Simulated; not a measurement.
# CdH2O2 (model structure): what the settings do to the optical spectrum, part 2 of 2

Settings are changed, step by step, from a base run on CdH2O2 (model structure). The cell was made here by substitution or stacking, whether or not such a phase is known.

DFT, PBE, plane-wave PAW, default files, scalar-relativistic, independent-particle optical response without local fields.

So far. Step 4 (Functional PBEsol): The static polarisability goes from 1.01 to 1.04 Å, the least direct gap goes from 2.29 to 2.27 eV and the onset stays at 3.05 eV, at about the same cost. Step 5 (Functional LDA): The static polarisability goes from 1.01 to 1.08 Å, the least direct gap goes from 2.29 to 2.20 eV and the onset goes from 3.05 to 2.98 eV, at about the same cost.

### Step 7. Sum at the mesh points, 12×12×1 (continued)

The absorbance of the free sheet has structure finer than the step of the table below, so its rows give means over 0.25 eV, whole bins alone (the curve runs from 0 to 12 eV). Peaks (eV: height): base run 3.700: 2.66, 7.800: 5.55, 10.450: 5.77, 11.700: 6.31; sum at the mesh points, 12×12×1 6.350: 3.39, 7.450: 4.28, 7.900: 6.39, 8.750: 5.35, 9.750: 4.91, 10.400: 5.95, 11.700: 6.54.

The runs together. Table of absorbance of the free sheet by photon energy; means over each step:

| photon energy (eV) | base run (%) | sum at the mesh points, 12×12×1 (%) |
| --- | --- | --- |
| 2.00 | 2.9e-4 | 1.1e-5 |
| 2.25 | 0.0184 | 0.0105 |
| 2.50 | 0.103 | 0.151 |
| 2.75 | 0.200 | 0.109 |
| 3.00 | 0.436 | 0.498 |
| 3.25 | 1.66 | 1.61 |
| 3.50 | 2.43 | 2.58 |
| 3.75 | 2.60 | 2.34 |
| 4.00 | 2.34 | 2.53 |
| 4.25 | 2.09 | 2.12 |
| 4.50 | 1.89 | 1.76 |
| 4.75 | 1.74 | 1.80 |
| 5.00 | 1.64 | 1.64 |
| 5.25 | 1.83 | 1.81 |
| 5.50 | 2.39 | 2.53 |
| 5.75 | 2.43 | 2.22 |
| 6.00 | 2.59 | 2.58 |
| 6.25 | 2.99 | 3.08 |
| 6.50 | 2.64 | 2.87 |
| 6.75 | 2.71 | 2.27 |
| 7.00 | 3.36 | 3.49 |
| 7.25 | 3.60 | 3.83 |
| 7.50 | 4.14 | 3.96 |
| 7.75 | 5.27 | 4.95 |
| 8.00 | 4.65 | 5.41 |
| 8.25 | 4.02 | 3.60 |
| 8.50 | 4.28 | 3.68 |
| 8.75 | 4.25 | 4.98 |
| 9.00 | 3.99 | 4.24 |
| 9.25 | 3.60 | 2.94 |
| 9.50 | 3.55 | 3.39 |
| 9.75 | 3.75 | 4.57 |
| 10.00 | 3.72 | 3.13 |
| 10.25 | 4.58 | 4.62 |
| 10.50 | 5.47 | 5.45 |
| 10.75 | 3.77 | 4.17 |
| 11.00 | 3.32 | 2.81 |
| 11.25 | 4.51 | 4.71 |
| 11.50 | 5.59 | 5.41 |
| 11.75 | 6.01 | 6.16 |

The static polarisability stays at 1.01 Å and the least direct gap stays at 2.29 eV, in 60 % of the base run's time.

### Step 8. Scissors of 0.5 eV

A scissors shift moves all empty bands up rigidly, as a cheap stand-in for the quasiparticle correction.

Contents of input.yaml:

```yaml
crystal:
  lattice:
    - [3.5766422411, -3.0e-09, 0.0]
    - [-1.7883211179, 3.0974630425, 0.0]
    - [0.0, 0.0, 19.12]
  atoms:
    - { symbol: Cd, position: [0.3333333333, 0.6666666667, 0.5] }
    - { symbol: O, position: [0.0, 0.0, 0.5571676281] }
    - { symbol: O, position: [0.6666666667, 0.3333333333, 0.4428323719] }
    - { symbol: H, position: [0.0, 0.0, 0.60780676] }
    - { symbol: H, position: [0.6666666667, 0.3333333333, 0.39219324] }
kpoints:
  mp_grid: { grid: [9, 9, 1] }
scf:
  occupations: { method: fixed }
hamiltonian:
  xc: pbe
  pseudopotentials: { kind: paw }
output:
  optics:
    e_range: [0, 12]
    de: 0.05
    sigma: 0.15
    scissors: 0.5
    nscf_kmesh: { grid: [12, 12, 1] }
    bands: { spectra_wanted_up_to: 12 }
```

Started as:

```sh
dft run input.yaml --threads 4 --pin off --max-ram 8192MiB --backend cpu --events-out ev --progress --plain --runs-dir out
```

Numbers of over 12 decimals in the logs are rounded to 6 here.

Log:

```text
[...]
Crystal: 5 atoms, lattice volume = 211.821 Å³
Basis set: ecut = 420 eV, 4077 PW (Γ)
Bands: 22, of which v1, the nominal top of the filled ones, is band 17 counted from 1 (16 counted from 0)
[...]
k-points: 12 of 81
[...]
SCF 1 converged in 10 iterations: F = -9421.171420 eV  dr2 = 3.66e-13
[...]
SCF converged after 10 iterations
Free energy (F): -9421.171420 eV
[...]
Fermi energy:    -2.127583 eV
[...]
(head of the table of spectra)
# eps_inf(xx yy zz) = 1.621534 1.621534 1.506748
# eps_inf_bands = all
# eps_inf_summed_bands(xx yy zz) = 1.530614 1.530614 1.427885
# eps_inf_completed(xx yy zz) = 1.621534 1.621534 1.506748
# k_sum = mesh_cells
# eps2_relative_error = 0.0013
# eps_inf_relative_error = 0.0055
# f_sum_n_eff(xx yy zz) = 8.153255 8.153255 10.389263 of n_electrons = 34.000000
# f_sum_n_eff_momentum_only(xx yy zz) = 7.100251 7.100251 9.177093
# n_bands = 45
# n_bands_set_by = photon_energy
# valid_up_to_ev = 16.864715
# evaluated_top_ev = 120.800000
# all_electron_strengths = true
# band_completion = completed
# lanczos_steps = 9
# wanted_up_to_ev = 12.000000
# change_inside_cells = 0.0009 (estimated)
```

Elapsed: 9.4 s, on 4 threads of Intel Xeon Platinum 8488C (Sapphire Rapids), shared host; peak memory 1.1 GiB; 34 s of CPU time.

This step gave:

```
static polarisability along x                         : 0.9457 Å
onset (0.5 % absorbance, or the direct gap if higher) : 3.528 eV
strongest absorbance peak                             : 10.96 eV
peak absorbance                                       : 6.028 %
least direct gap on the mesh                          : 2.794 eV
bands summed                                          : 45
spectra valid up to                                   : 16.86 eV
electrons in the f-sum                                : 8.153
```

The absorbance of the free sheet has structure finer than the step of the table below, so its rows give means over 0.25 eV, whole bins alone (the curve runs from 0 to 12 eV). Peaks (eV: height): base run 3.700: 2.66, 7.800: 5.55, 10.450: 5.77, 11.700: 6.31; scissors of 0.5 eV 4.150: 3.01, 8.300: 5.88, 10.950: 6.03.

The runs together. Table of absorbance of the free sheet by photon energy; means over each step:

| photon energy (eV) | base run (%) | scissors of 0.5 eV (%) |
| --- | --- | --- |
| 2.00 | 2.9e-4 | 0 |
| 2.25 | 0.0184 | 0 |
| 2.50 | 0.103 | 3.6e-4 |
| 2.75 | 0.200 | 0.0223 |
| 3.00 | 0.436 | 0.123 |
| 3.25 | 1.66 | 0.236 |
| 3.50 | 2.43 | 0.507 |
| 3.75 | 2.60 | 1.91 |
| 4.00 | 2.34 | 2.77 |
| 4.25 | 2.09 | 2.93 |
| 4.50 | 1.89 | 2.62 |
| 4.75 | 1.74 | 2.33 |
| 5.00 | 1.64 | 2.09 |
| 5.25 | 1.83 | 1.92 |
| 5.50 | 2.39 | 1.81 |
| 5.75 | 2.43 | 2.00 |
| 6.00 | 2.59 | 2.60 |
| 6.25 | 2.99 | 2.64 |
| 6.50 | 2.64 | 2.79 |
| 6.75 | 2.71 | 3.23 |
| 7.00 | 3.36 | 2.83 |
| 7.25 | 3.60 | 2.91 |
| 7.50 | 4.14 | 3.59 |
| 7.75 | 5.27 | 3.84 |
| 8.00 | 4.65 | 4.40 |
| 8.25 | 4.02 | 5.59 |
| 8.50 | 4.28 | 4.93 |
| 8.75 | 4.25 | 4.26 |
| 9.00 | 3.99 | 4.52 |
| 9.25 | 3.60 | 4.48 |
| 9.50 | 3.55 | 4.20 |
| 9.75 | 3.75 | 3.79 |
| 10.00 | 3.72 | 3.73 |
| 10.25 | 4.58 | 3.94 |
| 10.50 | 5.47 | 3.90 |
| 10.75 | 3.77 | 4.79 |
| 11.00 | 3.32 | 5.71 |
| 11.25 | 4.51 | 3.94 |
| 11.50 | 5.59 | 3.46 |
| 11.75 | 6.01 | 4.70 |

The static polarisability goes from 1.01 to 0.946 Å, the least direct gap goes from 2.29 to 2.79 eV and the onset goes from 3.05 to 3.53 eV, at about the same cost.

### Step 9. Cost and result

Missteps, static runs and runs along another axis are left out of this table.

Times are for 4 threads of Intel Xeon Platinum 8488C (Sapphire Rapids), shared host. Results by setting:

| no. | run | static polarisability along x (Å) | least direct gap on the mesh (eV) | time | memory (GiB) |
| --- | --- | --- | --- | --- | --- |
| 1 | spectrum | 1.012 | 2.294 | 9.3 s | 1.1 |
| 2 | functional PBEsol | 1.040 | 2.273 | 10 s | 1.1 |
| 3 | functional LDA | 1.079 | 2.197 | 9.9 s | 1.1 |
| 4 | sum at the mesh points, 12×12×1 (k not converged) | 1.012 | 2.294 | 5.6 s | 0.60 |
| 5 | scissors of 0.5 eV | 0.9457 | 2.794 | 9.4 s | 1.1 |

### Step 10. Results

```
static polarisability along x                         : 1.01 Å
onset (0.5 % absorbance, or the direct gap if higher) : 3.05 eV
strongest absorbance peak                             : 11.7 eV
peak absorbance                                       : 6.33 %
```

The static polarisability, missteps apart, moves most in “functional LDA” (+7 %), “scissors of 0.5 eV” (-7 %) and “functional PBEsol” (+3 %). It changes by under 1 % in “sum at the mesh points, 12×12×1”. The absorbance passes 0.5 % only at 3.05 eV, 0.76 eV above the least direct gap: the lowest transitions are weak or forbidden for this polarisation, or few states take part. Across the runs of step 9 the static polarisability along x runs from 0.946 Å (scissors of 0.5 eV) to 1.08 Å (functional LDA), while the wall time spans a factor of 1.8. Excitons and phonon-assisted transitions are missing, and so are local fields; PBE gaps are as a rule too small, which pulls the onset down and the polarisability up. In the base run ε includes the program's bounded estimate of what the bands above those summed add. In the base run the cell is 19.1 Å high, and the in-plane polarisability is (ε − 1) times that height over 4π; a run in another cell uses its own height.

[Logs are printed without paths, hosts, clocks, repeated set-up lines and the standing remarks that a program may print on its own settings, such as how far it seeks lower states.]

[Hosts, paths, dates, database ids (printed as entryN), source tags and the programs' standing remarks are cut or masked in the printed files.]
